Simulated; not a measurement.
## Sr_B (+1) in a 54-atom cell of BP (F-43m)

How does the lattice of BP (F-43m) respond to Sr_B at charge +1, and which states lie at the filling edge? The model is a cell of 54 host atoms with 1 B taken out and 1 Sr put in.

Method: plane-wave PAW DFT, r2SCAN; relaxation and single points of a defect supercell at fixed charge in a uniform background.

### Step 1. Starting point

The cell holds 54 atoms: 26 B, 27 P and 1 Sr. Its edges and angles: a = 9.623 Å, b = 9.623 Å, c = 9.623 Å, α = 60.0°, β = 60.0°, γ = 60.0°. It derives from BP (space group F-43m). Nearest the centre at fractional (0.667, 0.333, 0.667): Sr47 at 0.00 Å, P22 at 1.96 Å, P40 at 1.96 Å, P24 at 1.96 Å, P28 at 1.96 Å, B41 at 3.21 Å, B35 at 3.21 Å, B29 at 3.21 Å. The cell carries charge +1.

As a file:

```xyz
54
Lattice="0.0000 6.8046 6.8046 6.8046 0.0000 6.8046 6.8046 6.8046 0.0000" Properties=species:S:1:pos:R:3 pbc="T T T"
B     0.0000    0.0000    0.0000
P     3.4023    3.4023    3.4023
B     2.2682    2.2682    0.0000
P     5.6705    5.6705    3.4023
B     4.5364    4.5364    0.0000
P     7.9386    7.9386    3.4023
B     2.2682    0.0000    2.2682
P     5.6705    3.4023    5.6705
B     4.5364    2.2682    2.2682
P     7.9386    5.6705    5.6705
B     6.8046    4.5364    2.2682
P    10.2068    7.9386    5.6705
B     4.5364    0.0000    4.5364
P     7.9386    3.4023    7.9386
B     6.8046    2.2682    4.5364
P    10.2068    5.6705    7.9386
B     9.0727    4.5364    4.5364
P    12.4750    7.9386    7.9386
B     0.0000    2.2682    2.2682
P     3.4023    5.6705    5.6705
B     2.2682    4.5364    2.2682
P     5.6705    7.9386    5.6705
B     4.5364    6.8046    2.2682
P     7.9386   10.2068    5.6705
B     2.2682    2.2682    4.5364
P     5.6705    5.6705    7.9386
B     4.5364    4.5364    4.5364
P     7.9386    7.9386    7.9386
B     6.8046    6.8046    4.5364
P    10.2068   10.2068    7.9386
B     4.5364    2.2682    6.8046
P     7.9386    5.6705   10.2068
B     6.8046    4.5364    6.8046
P    10.2068    7.9386   10.2068
B     9.0727    6.8046    6.8046
P    12.4750   10.2068   10.2068
B     0.0000    4.5364    4.5364
P     3.4023    7.9386    7.9386
B     2.2682    6.8046    4.5364
P     5.6705   10.2068    7.9386
B     4.5364    9.0727    4.5364
P     7.9386   12.4750    7.9386
B     2.2682    4.5364    6.8046
P     5.6705    7.9386   10.2068
B     4.5364    6.8046    6.8046
P     7.9386   10.2068   10.2068
Sr    6.8046    9.0727    6.8046
P    10.2068   12.4750   10.2068
B     4.5364    4.5364    9.0727
P     7.9386    7.9386   12.4750
B     6.8046    6.8046    9.0727
P    10.2068   10.2068   12.4750
B     9.0727    9.0727    9.0727
P    12.4750   12.4750   12.4750
```

The host's dielectric constants go in as inputs: 9.31 for the electrons alone, 9.42 with the ions, computed on the host (DFPT, PBEsol, on the r2SCAN cell), and a cell off the functional's own equilibrium shifts the ionic part.

The cell's shortest repeat is 9.6 Å.

### Step 2. Geometry, r2SCAN

Random displacements of about 0.05 Å break the site symmetry at the start, so that the relaxation can reach a distorted minimum if there is one. Forces are taken on a 2×2×2 shifted mesh. The cell holds 1 electron fewer than the neutral one, with a uniform background that keeps it neutral on the whole.

File qp1.relax/input.yaml:

```yaml
crystal:
  lattice:
    - [0.0, 2.26818541, 2.26818541]
    - [2.26818541, 0.0, 2.26818541]
    - [2.26818541, 2.26818541, 0.0]
  atoms:
    - { symbol: B, position: [0.0, 0.0, 0.0] }
    - { symbol: P, position: [0.75, 0.75, 0.75] }
  supercell: [3, 3, 3]
  defects: [{ substitution: { at: 46, symbol: Sr } }]
total_charge: 1
basis:
  ecutwfc: 500
  xc_grid: 2
hamiltonian:
  xc: r2scan
  pseudopotentials: { kind: paw, paw: { folder: soft_1 } }
kpoints:
  mp_grid: { grid: [2, 2, 2], shift: [0.5, 0.5, 0.5] }
scf:
  occupations: { method: fixed }
  max_iter: 100
output:
  forces: true
  charged_corrections: { epsilon: 9.31, static_epsilon: 9.42 }
relax:
  f_tol: 0.02
  max_steps: 80
  random_displacement: { amplitude: 0.05, seed: 3002 }
checkpoint:
  write: "../qp1.relax.run"
  compress: false
  write_wavefunctions: true
  write_every: 100000
```

The run is started by

```
$ dft run input.yaml --threads 4 --pin off --max-ram 7536MiB --backend cpu --events-out ev --progress --plain --runs-dir out
```

Numbers of over 12 decimals in the logs are rounded to 6 here.

The log of the run:

```text
[... repeated set-up lines and file paths are left out, and long positions are rounded to six places ...]
Engine: dft, aarch64-unknown-linux-gnu
Pseudopotentials: kind: paw
Pseudopotential: B, paw, valence charge 3, recommended cutoff 500 eV (meta_gga), soft_1/B.paw
Pseudopotential: P, paw, valence charge 5, recommended cutoff 500 eV (meta_gga), soft_1/P.paw
Pseudopotential: Sr, paw, valence charge 10, recommended cutoff 500 eV (meta_gga), soft_1/Sr.paw
Functional definition: r2SCAN
  parameter k0 = 0.174
  parameter k1 = 0.065
  parameter a1 = 4.9479
  exchange = r2scan_x(k0 = k0, k1 = k1, a1 = a1)
  correlation = r2scan_c
Crystal: 54 atoms, lattice volume = 630.129 Å³
Basis set: ecut = 500 eV, 16049 PW (Γ), exchange–correlation on 144×144×144 points (8 copies of the dense FFT grid, shifted against one another)
Bands: 165, of which v1, the nominal top of the filled ones, is band 111 counted from 1 (110 counted from 0)
Symmetry: 1 space group operations
k-points: 4 of 8 (time reversal used)
Non-local potential: B, projectors of the file, l = 0: 2, l = 1: 2, l = 2: 1
Non-local potential: P, projectors of the file, l = 0: 2, l = 1: 2, l = 2: 1
Non-local potential: Sr, projectors of the file, l = 0: 3, l = 1: 2, l = 2: 2
PAW form: soft (Blöchl's): semilocal exchange-correlation on the pseudo side does not see the compensation charge
PAW frozen core: B, regenerated for the run's functional (the file was generated under x = pbe(κ = 0.804, μ = 0.219515), c = pbe(β = 0.066725))
PAW frozen core: P, regenerated for the run's functional (the file was generated under x = pbe(κ = 0.804, μ = 0.219515), c = pbe(β = 0.066725))
PAW frozen core: Sr, regenerated for the run's functional (the file was generated under x = pbe(κ = 0.804, μ = 0.219515), c = pbe(β = 0.066725))
PAW one-centre angular grid: B, 302 points (default); XC on 223 of its mesh's 2233 points in the sphere
PAW one-centre angular grid: P, 302 points (default); XC on 160 Gauss nodes
PAW one-centre angular grid: Sr, 302 points (default); XC on 160 Gauss nodes
Initial density: superposition of atomic densities (chi_scale 0.1, normalization cell, long waves kept (reshape's long-wave potential 0.11 eV rms))
Initial wavefunctions: pseudopotential atomic-orbital guess
Functional: x = r2scan, c = r2scan; τ floored in thin density (d = 2e-4 eV/Å³)
SCF iter   1: F=—  HF=-28155.213197 eV  |F-HF|=—  |Δ(HF+E_count)|=         —  Δρ=9.45e-2  dr2=1.57e2  dr2_τ=8.31e0  ethr=3.10e-3  ⟨swp⟩=7.0  Hψ=3214  notcnv=0  defer=204
preconditioner: auto → Resta (q_TF=auto, 2.293 Å⁻¹)  ε∞=4.6  [insulator: Δε(μ)=0.008 eV  Ē_g=11.358 eV  n_scr=136 (ndim 8)  ℏωp=21.6 eV  f_vac=0.000  ε∞_Penn≈4.6]
SCF iter   2: F=—  HF=-28135.074949 eV  |F-HF|=—  |Δ(HF+E_count)|=    2.01e1  Δρ=4.81e-2  dr2=2.01e1  dr2_τ=3.29e0  ethr=3.10e-3  ⟨swp⟩=6.0  Hψ=1343  notcnv=0  defer=207
SCF iter   3: F=—  HF=-28133.312028 eV  |F-HF|=—  |Δ(HF+E_count)|=    1.76e0  Δρ=2.52e-2  dr2=3.87e0  dr2_τ=1.50e-1  ethr=3.10e-3  ⟨swp⟩=5.0  Hψ=1335  notcnv=0  defer=207
SCF iter   4: F=—  HF=-28133.249823 eV  |F-HF|=—  |Δ(HF+E_count)|=   6.22e-2  Δρ=1.25e-2  dr2=1.37e0  dr2_τ=2.99e-2  ethr=1.74e-3  ⟨swp⟩=2.2  Hψ=702  notcnv=0  defer=207
SCF iter   5: F=—  HF=-28133.102696 eV  |F-HF|=—  |Δ(HF+E_count)|=   1.47e-1  Δρ=3.52e-3  dr2=2.02e-1  dr2_τ=5.77e-3  ethr=6.18e-4  ⟨swp⟩=3.8  Hψ=886  notcnv=0  defer=207
SCF iter   6: F=—  HF=-28133.084517 eV  |F-HF|=—  |Δ(HF+E_count)|=   1.82e-2  Δρ=1.54e-3  dr2=3.84e-2  dr2_τ=1.27e-3  ethr=9.11e-5  ⟨swp⟩=3.8  Hψ=867  notcnv=0  defer=208
SCF iter   7: F=—  HF=-28133.082618 eV  |F-HF|=—  |Δ(HF+E_count)|=   1.90e-3  Δρ=9.52e-4  dr2=7.95e-3  dr2_τ=3.00e-4  ethr=1.73e-5  ⟨swp⟩=4.0  Hψ=996  notcnv=0  defer=208
SCF iter   8: F=—  HF=-28133.082305 eV  |F-HF|=—  |Δ(HF+E_count)|=   3.13e-4  Δρ=2.57e-4  dr2=4.94e-4  dr2_τ=4.04e-5  ethr=3.58e-6  ⟨swp⟩=2.0  Hψ=687  notcnv=0  defer=208
SCF iter   9: F=—  HF=-28133.082372 eV  |F-HF|=—  |Δ(HF+E_count)|=   6.71e-5  Δρ=7.14e-5  dr2=3.78e-5  dr2_τ=3.55e-6  ethr=2.23e-7  ⟨swp⟩=2.0  Hψ=909  notcnv=0  defer=208
SCF iter  10: F=-28133.082372 eV  HF=-28133.082373 eV  |F-HF|=4.71e-7  |Δ(HF+E_count)|=   8.70e-7  Δρ=2.30e-5  dr2=3.04e-6  dr2_τ=1.78e-7  ethr=4.50e-9  ⟨swp⟩=6.0  Hψ=2253  notcnv=0
SCF 1 converged in 10 iterations: F = -28133.082372 eV  dr2 = 3.04e-6
  greatest PAW one-centre occupation: 0.990 electrons in one spin orbital (limit 2), on the Sr atom at site 46 (counted from 0), in its partial waves of l = 0
relax step   1: F+E_penalty+E_count = -28133.08237213 eV  Δ(F+E_penalty+E_count) = +0.000e0 eV  max|allowed force component| = 1.142e1 eV/Å  Δτ_max = 0.0000 Å  (10 SCF iters, dr2 threshold 1.00e-5 eV, accepted)
[... the SCF cycles and remarks between the steps are left out from here to the last step ...]
relax step   2: F+E_penalty+E_count = -28143.20117930 eV  Δ(F+E_penalty+E_count) = -1.012e1 eV  max|allowed force component| = 7.427e0 eV/Å  Δτ_max = 0.1985 Å  (7 SCF iters, dr2 threshold 1.00e-4 eV, accepted)
relax step   3: F+E_penalty+E_count = -28148.51227924 eV  Δ(F+E_penalty+E_count) = -5.311e0 eV  max|allowed force component| = 3.274e0 eV/Å  Δτ_max = 0.1969 Å  (7 SCF iters, dr2 threshold 1.00e-4 eV, accepted)
relax step   4: F+E_penalty+E_count = -28150.67269704 eV  Δ(F+E_penalty+E_count) = -2.160e0 eV  max|allowed force component| = 1.292e0 eV/Å  Δτ_max = 0.1948 Å  (6 SCF iters, dr2 threshold 1.00e-4 eV, accepted)
relax step   5: F+E_penalty+E_count = -28151.32848354 eV  Δ(F+E_penalty+E_count) = -6.558e-1 eV  max|allowed force component| = 4.568e-1 eV/Å  Δτ_max = 0.1953 Å  (6 SCF iters, dr2 threshold 1.00e-4 eV, accepted)
relax step   6: F+E_penalty+E_count = -28151.58056335 eV  Δ(F+E_penalty+E_count) = -2.521e-1 eV  max|allowed force component| = 4.577e-1 eV/Å  Δτ_max = 0.2000 Å  (6 SCF iters, dr2 threshold 2.61e-5 eV, accepted)
relax step   7: F+E_penalty+E_count = -28151.61459812 eV  Δ(F+E_penalty+E_count) = -3.403e-2 eV  max|allowed force component| = 3.638e-1 eV/Å  Δτ_max = 0.1954 Å  (6 SCF iters, dr2 threshold 2.62e-5 eV, accepted)
relax step   8: F+E_penalty+E_count = -28151.64036589 eV  Δ(F+E_penalty+E_count) = -2.577e-2 eV  max|allowed force component| = 8.027e-2 eV/Å  Δτ_max = 0.0666 Å  (5 SCF iters, dr2 threshold 8.36e-5 eV, accepted)
relax step   9: F+E_penalty+E_count = -28151.64337180 eV  Δ(F+E_penalty+E_count) = -3.006e-3 eV  max|allowed force component| = 8.789e-2 eV/Å  Δτ_max = 0.0278 Å  (6 SCF iters, dr2 threshold 4.03e-7 eV, accepted)
relax step  10: F+E_penalty+E_count = -28151.64489135 eV  Δ(F+E_penalty+E_count) = -1.520e-3 eV  max|allowed force component| = 2.751e-2 eV/Å  Δτ_max = 0.0120 Å  (5 SCF iters, dr2 threshold 4.83e-7 eV, accepted)
relax step  11: F+E_penalty+E_count = -28151.64439825 eV  Δ(F+E_penalty+E_count) = +4.931e-4 eV  max|allowed force component| = 3.727e-2 eV/Å  Δτ_max = 0.0526 Å  (7 SCF iters, rejected (line search))
relax step  12: F+E_penalty+E_count = -28151.64508794 eV  Δ(F+E_penalty+E_count) = -1.966e-4 eV  max|allowed force component| = 4.743e-2 eV/Å  Δτ_max = 0.0263 Å  (6 SCF iters, accepted)
SCF iter   1: F=—  HF=-28151.645703 eV  |F-HF|=—  |Δ(HF+E_count)|=         —  Δρ=2.41e-4  dr2=6.63e-4  dr2_τ=5.75e-4  ethr=4.16e-6  ⟨swp⟩=5.8  Hψ=1337  notcnv=0  defer=208
SCF iter   2: F=—  HF=-28151.645878 eV  |F-HF|=—  |Δ(HF+E_count)|=   1.75e-4  Δρ=1.24e-4  dr2=9.00e-5  dr2_τ=2.47e-6  ethr=2.99e-7  ⟨swp⟩=2.0  Hψ=1136  notcnv=0  defer=208
SCF iter   3: F=—  HF=-28151.645643 eV  |F-HF|=—  |Δ(HF+E_count)|=   2.35e-4  Δρ=4.85e-5  dr2=1.91e-5  dr2_τ=5.15e-7  ethr=4.05e-8  ⟨swp⟩=2.0  Hψ=909  notcnv=0  defer=207
SCF iter   4: F=—  HF=-28151.645643 eV  |F-HF|=—  |Δ(HF+E_count)|=   2.88e-7  Δρ=1.61e-5  dr2=1.44e-6  dr2_τ=5.14e-8  ethr=8.60e-9  ⟨swp⟩=2.5  Hψ=855  notcnv=0  defer=207
SCF iter   5: F=-28151.645644 eV  HF=-28151.645644 eV  |F-HF|=1.90e-8  |Δ(HF+E_count)|=   4.70e-7  Δρ=3.25e-6  dr2=6.15e-8  dr2_τ=2.18e-9  ethr=4.50e-11  ⟨swp⟩=5.0  Hψ=2568  notcnv=0
SCF 13 converged in 5 iterations: F = -28151.645644 eV  dr2 = 6.15e-8
relax step  13: F+E_penalty+E_count = -28151.64564355 eV  Δ(F+E_penalty+E_count) = -5.556e-4 eV  max|allowed force component| = 1.174e-2 eV/Å  Δτ_max = 0.0082 Å  (5 SCF iters, accepted)
NSCF: frozen V_eff on 4 k-points
the band table was solved once a step of the walk had ended and its energy, with any forces and stress, was formed, with the checks that follow a solve (3997 applications of the Hamiltonian). They found nothing against the state; [...]
iter 1 solved again at ethr=2.77e-11 eV; its pass at ethr=3.10e-3 eV (dr2=6.15e-8 eV) is discarded
SCF iter   1: F=—  HF=-28151.645644 eV  |F-HF|=—  |Δ(HF+E_count)|=         —  Δρ=3.25e-6  dr2=6.15e-8  dr2_τ=2.18e-9  ethr=2.77e-11  ⟨swp⟩=1.0  Hψ=1836  notcnv=0
SCF iter   2: F=-28151.645644 eV  HF=-28151.645644 eV  |F-HF|=1.10e-8  |Δ(HF+E_count)|=   1.63e-8  Δρ=2.04e-6  dr2=2.32e-8  dr2_τ=5.15e-10  ethr=2.77e-11  ⟨swp⟩=4.0  Hψ=1582  notcnv=0
SCF 14 converged in 2 iterations: F = -28151.645644 eV  dr2 = 2.32e-8
NSCF: frozen V_eff on 4 k-points
the band table was solved once a step of the walk had ended and its energy, with any forces and stress, was formed, with the checks that follow a solve (2507 applications of the Hamiltonian). They found nothing against the state; [...]
SCF converged after 2 iterations
Free energy (F): -28151.645644 eV
Harris-Foulkes:  -28151.645644 eV  (|F-HF|=1.10e-8)
Internal energy: -28151.645644 eV  (E = F + TS)
E sigma→0 (E₀):  -28151.645644 eV
Fermi energy:    9.989630 eV
--- Per-component energies (eV) ---
  E_band       = 501.802040
  E_kinetic    = 3463.164818
  E_local      = -2183.363508  (includes V_loc(G=0)·N_el)
  E_nonlocal   = 1275.990559
  E_hartree    = 598.887424
  E_xc         = -2875.162887
  E_vxc        = -3074.534142  (∫ρ·V_xc dr)
  E_paw        = -20065.077049  (= ΣΔE_a)
  E_vpaw       = -317.925619  (= ΣTr[D̂ρ^β])
  E_aug_tail   = 0.000000  (compensation charges beyond the density's cutoff)
  E_vtau       = 140.694488  (kinetic-family band-sum trace: ∫τ·v_τ [+ j·A + Jᵃ·Aᵃ] dr)
  E_ewald      = -8363.006726
  E_core_change = -3.078275  (= ΣΔE_core)
  E_smearing   = -0.000000  (= −TS)
  E_closure    = 0.000000  (closes the sum)
  E_deformation_potential = 16.887306  (in the stress; not in F)
  Σ components = -28151.645644   (vs F -28151.645644, Δ=0.00e0)
--- Forces (eV/Å), atoms counted from 1 ---
  atom   1  B      0.00070697    -0.00092711     0.00045845
  atom   2  P      0.00040514    -0.00989252    -0.00121337
  [... 19 atoms left out ...]
  atom  22  P      0.00153416     0.00037083    -0.00105640
  [... 1 atom left out ...]
  atom  24  P     -0.01078902    -0.00868270     0.00808599
  atom  25  B     -0.00044976     0.00115668     0.00152813
  [... 2 atoms left out ...]
  atom  28  P     -0.00211344    -0.00501713    -0.00033600
  atom  29  B      0.00103896     0.00332241     0.00110085
  [... 5 atoms left out ...]
  atom  35  B     -0.00453217     0.00507344    -0.00479646
  [... 4 atoms left out ...]
  atom  40  P     -0.00035412     0.00315461     0.00353853
  atom  41  B      0.00214532     0.00137260     0.00462575
  [... 3 atoms left out ...]
  atom  45  B      0.00267348     0.00222656     0.00002528
  [... 1 atom left out ...]
  atom  47  Sr     0.00696358     0.00330425    -0.00451301
  [... 7 atoms left out ...]
  max |Σ_I F_I| component: 5.12e-3 eV/Å
--- Charged-cell corrections in eV (Makov–Payne, q = +1.000 e, ε = 9.420) ---
  F (periodic)     = -28151.645644  (uncorrected; the corrections below are reported, never added to it)
  E_corr1          = +0.257494  (monopole, q²α_M/2εL)
  F Makov-Payne    = -28151.388149  (F + E_corr1; no measured alignment; for a localised charge, not one spread in a band: unchecked)
  no potential alignment in this run, which stands beside a crystal: run the host's input off dft write-host-input, and read the two finished runs by dft place-levels (neither reads a slab, a wire or a sheet, whose cell leaves a vacuum)
--- Band table (eV) ---
  k-point 0: bands = ["-25.6139", "-7.8858", "-7.8337", "-7.4362", [... 157 left out ...] "15.7967", "16.3889", "16.4011", "16.5694"]
  k-point 1: bands = ["-25.6139", "-7.8841", "-7.8357", "-7.4463", [... 157 left out ...] "15.9021", "15.9652", "16.0535", "16.0661"]
  [... further k-points left out ...]
--- Relaxed structure (13 steps of the walk, 12 accepted, 0 SCFs on fresh bases) ---
  F+E_penalty+E_count = -28151.64564355 eV   max|allowed force component| = 1.174e-2 eV/Å
  atoms:
    - { symbol: B, position: [5.580845570889712e-5, -0.001787, 0.003591] }
    - { symbol: P, position: [0.255048, 0.249798, 0.245652] }
    [... 19 atoms left out ...]
    - { symbol: P, position: [0.545177, 0.210423, 0.560360] }
    [... 1 atom left out ...]
    - { symbol: P, position: [0.581818, 0.247108, 0.923103] }
    - { symbol: B, position: [0.335565, 0.331393, 0.001527] }
    [... 2 atoms left out ...]
    - { symbol: P, position: [0.549943, 0.668089, 0.567148] }
    - { symbol: B, position: [0.324982, 0.335506, 0.675593] }
    [... 5 atoms left out ...]
    - { symbol: B, position: [0.325419, 0.664306, 0.675933] }
    [... 4 atoms left out ...]
    - { symbol: P, position: [1.002867, 0.215209, 0.567060] }
    - { symbol: B, position: [0.670228, -0.009739, 0.675646] }
    [... 3 atoms left out ...]
    - { symbol: B, position: [0.664135, 0.329409, 0.328754] }
    [... 1 atom left out ...]
    - { symbol: Sr, position: [0.692137, 0.357346, 0.578227] }
    [... 7 atoms left out ...]
```

It took 5.2 min on 4 threads of Arm Neoverse V2, shared host; peak memory 3 GiB; 20 min of CPU time.

Relaxation path:

```
step  energy less that of the first step (eV)  largest force component (eV/Å)
   1                                   0.0000                         11.4171
   2                                 -10.1188                          7.4266
   3                                 -15.4299                          3.2738
   4                                 -17.5903                          1.2924
   5                                 -18.2461                          0.4568
   6                                 -18.4982                          0.4577
   7                                 -18.5322                          0.3638
   8                                 -18.5580                          0.0803
   9                                 -18.5610                          0.0879
  10                                 -18.5625                          0.0275
  11                                 -18.5620                          0.0373
  12                                 -18.5627                          0.0474
  13                                 -18.5633                          0.0117
```

Relaxation step 11 was tried and not accepted.

The atoms that moved most (Å, from the sites as typed, ahead of the random displacement, the mean shift of all atoms taken out):

| atom | dx | dy | dz | length |
| --- | --- | --- | --- | --- |
| P22 | -0.424 | -0.424 | -0.526 | 0.797 |
| Sr47 | -0.437 | -0.436 | 0.340 | 0.704 |
| P40 | -0.346 | 0.468 | 0.353 | 0.681 |
| P28 | 0.468 | -0.345 | 0.353 | 0.680 |
| B45 | -0.056 | -0.056 | -0.041 | 0.089 |
| B41 | -0.003 | 0.078 | -0.039 | 0.087 |
| B29 | 0.077 | -0.004 | -0.039 | 0.087 |
| B53 | 0.042 | 0.073 | 0.009 | 0.084 |

The largest force component ends at 0.0117 eV/Å, within the tolerance of 0.02 eV/Å. The energy fell by 18.56 eV, counted from the randomly displaced start.

Neighbours of Sr47 at the end:

```csv
atom,distance (Å)
P22,2.552
P40,2.561
P28,2.561
B45,2.697
P24,2.711
B9,2.755
B51,2.755
P38,3.131
P26,3.131
```

[end of part 1 of 2]

[Logs are printed without paths, hosts, clocks, repeated set-up lines and the standing remarks that a program may print on its own settings, such as how far it seeks lower states.]

[Hosts, paths, dates, database ids (printed as entryN), source tags and the programs' standing remarks are cut or masked in the printed files.]

[A defect's name tells the site on which it was built; relaxed atoms can leave that site.]

[For some hosts the program warned that the k-mesh of the response run may be too coarse for force constants and the static dielectric constant; such warnings are not shown here.]
